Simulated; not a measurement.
# Ba2PF (model structure): convergence and level of theory in optics, part 2 of 2

Settings are changed, step by step, from a base run on Ba2PF (model structure). The structure is a model built here, which may or may not match a known phase. It was built so: All Cl replaced by F and N replaced by P in the R-3m structure of Ba2NCl.

DFT, PBE, plane-wave PAW, default files, scalar-relativistic, independent-particle optical response without local fields.

So far, electronic dielectric constant ε∞, mean over x, y and z (by symmetry where fewer were run): step 3 (spectrum) 7.06.

## 5. Norm-conserving files (continued)

Level of this step: DFT, PBE, plane waves, norm-conserving files, scalar-relativistic, independent-particle optical response without local fields.

The Im ε, E ∥ x or y has structure finer than the step of the table below, so its rows give means over 0.5 eV, whole bins alone (the curve runs from 0 to 22 eV). Peaks (eV: height): base run 2.45: 5.34, 3.65: 5.70, 5.10: 6.09, 16.60: 2.75; norm-conserving files 2.45: 5.32, 3.65: 5.70, 5.10: 6.11, 16.60: 2.82.

The runs together, line E ∥ x or y. The Im ε, E ∥ x or y by photon energy; means over each step:

```tsv
photon energy (eV)	base run	norm-conserving files
0.5	0	0
1.0	0.279	0.273
1.5	3.03	3.02
2.0	3.66	3.67
2.5	4.71	4.69
3.0	4.05	4.04
3.5	5.49	5.49
4.0	4.97	4.97
4.5	5.37	5.37
5.0	5.80	5.81
5.5	5.30	5.32
6.0	5.40	5.43
6.5	4.99	5.02
7.0	3.30	3.34
7.5	2.13	2.16
8.0	1.79	1.80
8.5	1.25	1.24
9.0	1.33	1.30
9.5	0.921	0.891
10.0	0.978	0.969
10.5	1.03	1.03
11.0	0.695	0.700
11.5	0.925	0.934
12.0	1.02	1.03
12.5	0.711	0.716
13.0	0.590	0.585
13.5	0.786	0.786
14.0	1.35	1.36
14.5	1.83	1.86
15.0	1.44	1.47
15.5	2.00	2.04
16.0	1.84	1.88
16.5	2.51	2.57
17.0	2.26	2.33
17.5	1.80	1.86
18.0	2.17	2.24
18.5	2.26	2.34
19.0	1.68	1.75
19.5	1.49	1.55
20.0	1.08	1.12
20.5	1.04	1.08
21.0	0.848	0.875
21.5	0.567	0.578
```

ε∞ goes from 7.06 to 7.08, the least direct gap stays at 1.18 eV, the onset stays at 1.18 eV and the main peak stays at 5.12 eV, at 3.0 times the base run's time.

## 6. All-electron LAPW

An all-electron basis checks the pseudopotential approximation; it sums at mesh points, without interpolation.

This step: DFT, PBE, all-electron LAPW, scalar-relativistic, independent-particle optical response without local fields.

input.yaml

```yaml
crystal:
  lattice:
    - [2.2556008842, 1.3022717777, 6.7995755141]
    - [-2.2556008842, 1.3022717777, 6.7995755141]
    - [0.0, -2.6045435553, 6.7995755141]
  atoms:
    - { symbol: Ba, position: [0.7481342313, 0.7481342313, 0.7481342313] }
    - { symbol: Ba, position: [0.2518657687, 0.2518657687, 0.2518657687] }
    - { symbol: P, position: [0.5, 0.5, 0.5] }
    - { symbol: F, position: [0.0, 0.0, 0.0] }
kpoints:
  mp_grid: { grid: [6, 6, 6] }
scf:
  occupations: { method: fixed }
hamiltonian:
  xc: pbe
  pseudopotentials: { kind: all_electron, lapw: {} }
output:
  optics:
    e_range: [0, 22]
    de: 0.05
    sigma: 0.1
    nscf_kmesh: { grid: [8, 8, 8] }
    bands: { spectra_wanted_up_to: 22 }
```

Command:

```sh
$ dft run input.yaml --threads 4 --pin off --max-ram 8192MiB --backend cpu --events-out ev --progress --plain --runs-dir out
```

Numbers of over 12 decimals in the logs are rounded to 6 here.

Log:

```text
[...]
Crystal: 4 atoms, lattice volume = 119.839 Å³
Basis set: ecut = 185.422349 eV, 663 PW (Γ), FFT grids on a1−a3, a2−a3, a3, exchange–correlation at level 2
Bands: 46, of which v1, the nominal top of the filled ones, is band 38 counted from 1 (37 counted from 0)
[...]
k-points: 32 of 216
[...]
SCF 1 converged in 14 iterations: F = -454777.635130 eV  dr2 = 5.25e-12
[...]
SCF converged after 14 iterations
Free energy (F): -454777.635130 eV
[...]
Fermi energy:    8.961352 eV
[...]
(head of the table of spectra)
# eps_inf(xx yy zz) = 7.039928 7.039928 7.176690
# eps_inf_bands = summed_not_served
# eps_inf_summed_bands(xx yy zz) = 7.039928 7.039928 7.176690
# eps_inf_relative_error = 0.0076
# f_sum_n_eff(xx yy zz) = 46.693390 46.693390 46.714853 of n_electrons = 76.000000
# n_bands = 105
# n_bands_set_by = photon_energy
# valid_up_to_ev = 28.142455
# evaluated_top_ev = 267.500000
```

The job ended after 28 s (4 threads of Intel Xeon Platinum 8375C at 2.90GHz (Ice Lake), shared host; peak memory 0.91 GiB).

Read-outs, printed or worked out from the files:

```
electronic dielectric constant ε∞, mean over x, y and z (by symmetry where fewer were run) : 7.086
least direct gap on the mesh                                                               : 1.183 eV
bands summed                                                                               : 105
spectra valid up to                                                                        : 28.14 eV
electrons in the f-sum                                                                     : 46.69
```

The sum runs over mesh points 0.20 Å⁻¹ apart with no interpolation, so peaks are partly noise of the mesh and static values carry its error.

The Im ε, E ∥ x or y has structure finer than the step of the table below, so its rows give means over 0.5 eV, whole bins alone (the curve runs from 0 to 22 eV). Peaks (eV: height): base run 2.45: 5.34, 3.65: 5.70, 5.10: 6.09, 16.60: 2.75; all-electron LAPW 1.80: 4.72, 2.45: 5.57, 3.30: 5.98, 3.65: 5.87, 5.05: 6.09, 5.60: 5.69, 6.10: 5.88.

The runs together, line E ∥ x or y. The Im ε, E ∥ x or y by photon energy; means over each step:

```tsv
photon energy (eV)	base run	all-electron LAPW
0.5	0	0
1.0	0.279	0.438
1.5	3.03	2.74
2.0	3.66	3.83
2.5	4.71	4.87
3.0	4.05	3.99
3.5	5.49	5.50
4.0	4.97	4.83
4.5	5.37	5.47
5.0	5.80	5.83
5.5	5.30	5.31
6.0	5.40	5.35
6.5	4.99	4.97
7.0	3.30	3.44
7.5	2.13	1.97
8.0	1.79	1.83
8.5	1.25	1.28
9.0	1.33	1.32
9.5	0.921	0.884
10.0	0.978	1.02
10.5	1.03	1.02
11.0	0.695	0.693
11.5	0.925	0.934
12.0	1.02	0.994
12.5	0.711	0.721
13.0	0.590	0.604
13.5	0.786	0.750
14.0	1.35	1.36
14.5	1.83	1.84
15.0	1.44	1.43
15.5	2.00	1.99
16.0	1.84	1.81
16.5	2.51	2.57
17.0	2.26	2.22
17.5	1.80	1.83
18.0	2.17	2.12
18.5	2.26	2.25
19.0	1.68	1.74
19.5	1.49	1.45
20.0	1.08	1.08
20.5	1.04	1.07
21.0	0.848	0.828
21.5	0.567	0.567
```

ε∞ goes from 7.06 to 7.09 and the least direct gap stays at 1.18 eV, in 74 % of the base run's time. This run lacks the estimate for the higher bands; the summed bands alone gave 7.03 in the other. Part of this change is the error of a sum at mesh points without interpolation, not the method.

## 7. The ladder

Times are for 4 threads of Intel Xeon Platinum 8375C at 2.90GHz (Ice Lake), shared host. The series side by side:

```tsv
no.	run	electronic dielectric constant ε∞, mean over x, y and z (by symmetry where fewer were run)	least direct gap on the mesh (eV)	time	memory (GiB)
1	spectrum	7.061	1.183	37 s	1.9
2	sum at the mesh points, 8×8×8 (k not converged)	7.082	1.183	11 s	0.81
3	norm-conserving files	7.076	1.184	1.9 min	3.8
4	all-electron LAPW (k not converged)	7.086	1.183	28 s	0.91
```

## 8. Results

```
electronic dielectric constant ε∞, mean over x, y and z (by symmetry where fewer were run) (independent particles)                                  : 7.06
absorption onset, first axis (α over 10⁴ cm⁻¹, or the direct gap if that lies higher)                                                               : 1.18 eV
main peak of Im epsilon, first axis                                                                                                                 : 5.12 eV
photocurrent from vertical transitions in a film 500 nm thick on a perfect mirror (two passes), AM1.5G, no front reflection, all carriers collected : 40.5 mA/cm²
```

What this shows: ε∞ changes by under 1 % in “all-electron LAPW, against the summed bands alone”, “sum at the mesh points, 8×8×8” and “norm-conserving files”. Absorption passes 10⁴ cm⁻¹ from the direct gap on, 1.18 eV, in the infrared, so it absorbs across the visible. Excitons and phonon-assisted transitions are missing, and so are local fields; PBE gaps are as a rule too small, which pulls the onset down and ε∞ up. In the base run ε includes the program's bounded estimate of what the bands above those summed add. Spin-orbit coupling is left out although heavy atoms are present. The cell grew by 10 % in the relaxation, which can come from the guessed start or, where layers or molecules are weakly bound, from the missing dispersion term; a larger cell lowers ε.

[Logs are printed without paths, hosts, clocks, repeated set-up lines and the standing remarks that a program may print on its own settings, such as how far it seeks lower states.]

[Hosts, paths, dates, database ids (printed as entryN), source tags and the programs' standing remarks are cut or masked in the printed files.]
